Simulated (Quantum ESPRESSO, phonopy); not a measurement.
## ZnSe: highest at Gamma without the LO-TO term against volume, fitted and tested on a withheld row

System: ZnSe, 1 Zn and 1 Se in the cell, space group F-43m. From the study “Grüneisen parameters and expansion of ZnSe (F-43m)”.

Method: DFT LDA, scalar-relativistic, plane waves, GBRV ultrasoft pseudopotentials (Quantum ESPRESSO 7.5). Settings shared by all rows: cutoff 45 Ry. The q-mesh is coarse, and the expansion can converge slowly with it. The printed pressures lie 0.30 GPa below −dE/dV of the same runs on average, in a series that spans 6.1 GPa: energy and stress disagree, as they do when the basis is incomplete, so the pressures are not converged.

The table, with one value held back:

| volume (Å³/atom) | highest at Gamma without the LO-TO term (cm⁻¹) |
| --- | --- |
| 20.876 | 231.33 |
| 21.199 | 225.50 |
| 21.522 | ? |
| 21.845 | 214.33 |
| 22.167 | 208.97 |
| 22.49 | 203.74 |
| 22.813 | 198.69 |

**Question.** What highest at Gamma without the LO-TO term should the row at volume = 21.522 Å³/atom hold? Fit a suitable law to the other rows.

**Law.** A mode with a constant Grüneisen parameter γ obeys ln ω = const − γ ln V, a straight line in u = ln(V/21.845). In symbols, ln ω = c0 + c1 u, with highest at Gamma without the LO-TO term in cm⁻¹.

**Fit.** Least squares on 6 rows: the means are 0.00195 for u and 5.36338 for ln ω; the sums about the means are Sxx = 0.00587768 and Sxy = -0.0100707. So c1 = Sxy/Sxx = -1.7134 and c0 = 5.36338 − c1 × 0.00195 = 5.36672.

| volume (Å³/atom) | u | ln ω | computed | fit | computed − fit |
| --- | --- | --- | --- | --- | --- |
| 20.876 | -0.045372 | 5.4438 | 231.33 | 231.472 | -0.142 |
| 21.199 | -0.030018 | 5.4183 | 225.50 | 225.462 | 0.038 |
| 21.845 | 0 | 5.3675 | 214.33 | 214.159 | 0.171 |
| 22.167 | 0.014633 | 5.3422 | 208.97 | 208.857 | 0.113 |
| 22.49 | 0.029099 | 5.3168 | 203.74 | 203.743 | -0.003 |
| 22.813 | 0.043358 | 5.2917 | 198.69 | 198.826 | -0.136 |

The slope gives γ = −c1 = 1.71: the frequency falls as the cell expands.

**Prediction.** At volume = 21.522 Å³/atom, u = -0.014896, the fit gives ln ω = 5.3922, so the law predicts 219.696 cm⁻¹. The computed value is 219.82 cm⁻¹, 0.124 above the prediction (0.1 % of it). The row lies between fitted rows, so this is an interpolation.

Measured cost of this study's runs, whether or not they are used above (LDA, ZnSe, cutoff 45 Ry), on shared hosts:

| program | run | atoms | k-mesh | supercell | hardware | runs | wall time |
| --- | --- | --- | --- | --- | --- | --- | --- |
| Quantum ESPRESSO's pw.x | SCF | 2 | 6×6×6 | – | 8 MPI ranks of Arm Neoverse V1 | 1 | 2.5 s |
| Quantum ESPRESSO's pw.x | cell relaxation | 2 | 8×8×8 | – | 8 MPI ranks of Arm Neoverse V1 | 1 | 17 s |
| Quantum ESPRESSO's pw.x | SCF | 2 | 8×8×8 | – | 8 MPI ranks of Arm Neoverse V1 | 7 | 3.2 to 5 s each |
| Quantum ESPRESSO's ph.x | phonons by linear response | 2 | 8×8×8 | – | 8 MPI ranks of Arm Neoverse V1 | 7 | 65 s to 1.8 min each |
| Quantum ESPRESSO's pw.x | SCF | 16 in the unit cell | 3×3×3 | 2×2×2 | 4 MPI ranks of Arm Neoverse V1 | 8 | 3.2 to 4.7 min each |

Each time is that of one step. Some steps read the files of earlier runs, which need not all be listed here.

[Hosts, paths, dates, database ids (printed as entryN), source tags and the programs' standing remarks are cut or masked in the printed files.]

[A step with changed settings may run another functional than the one named; its input shows which.]
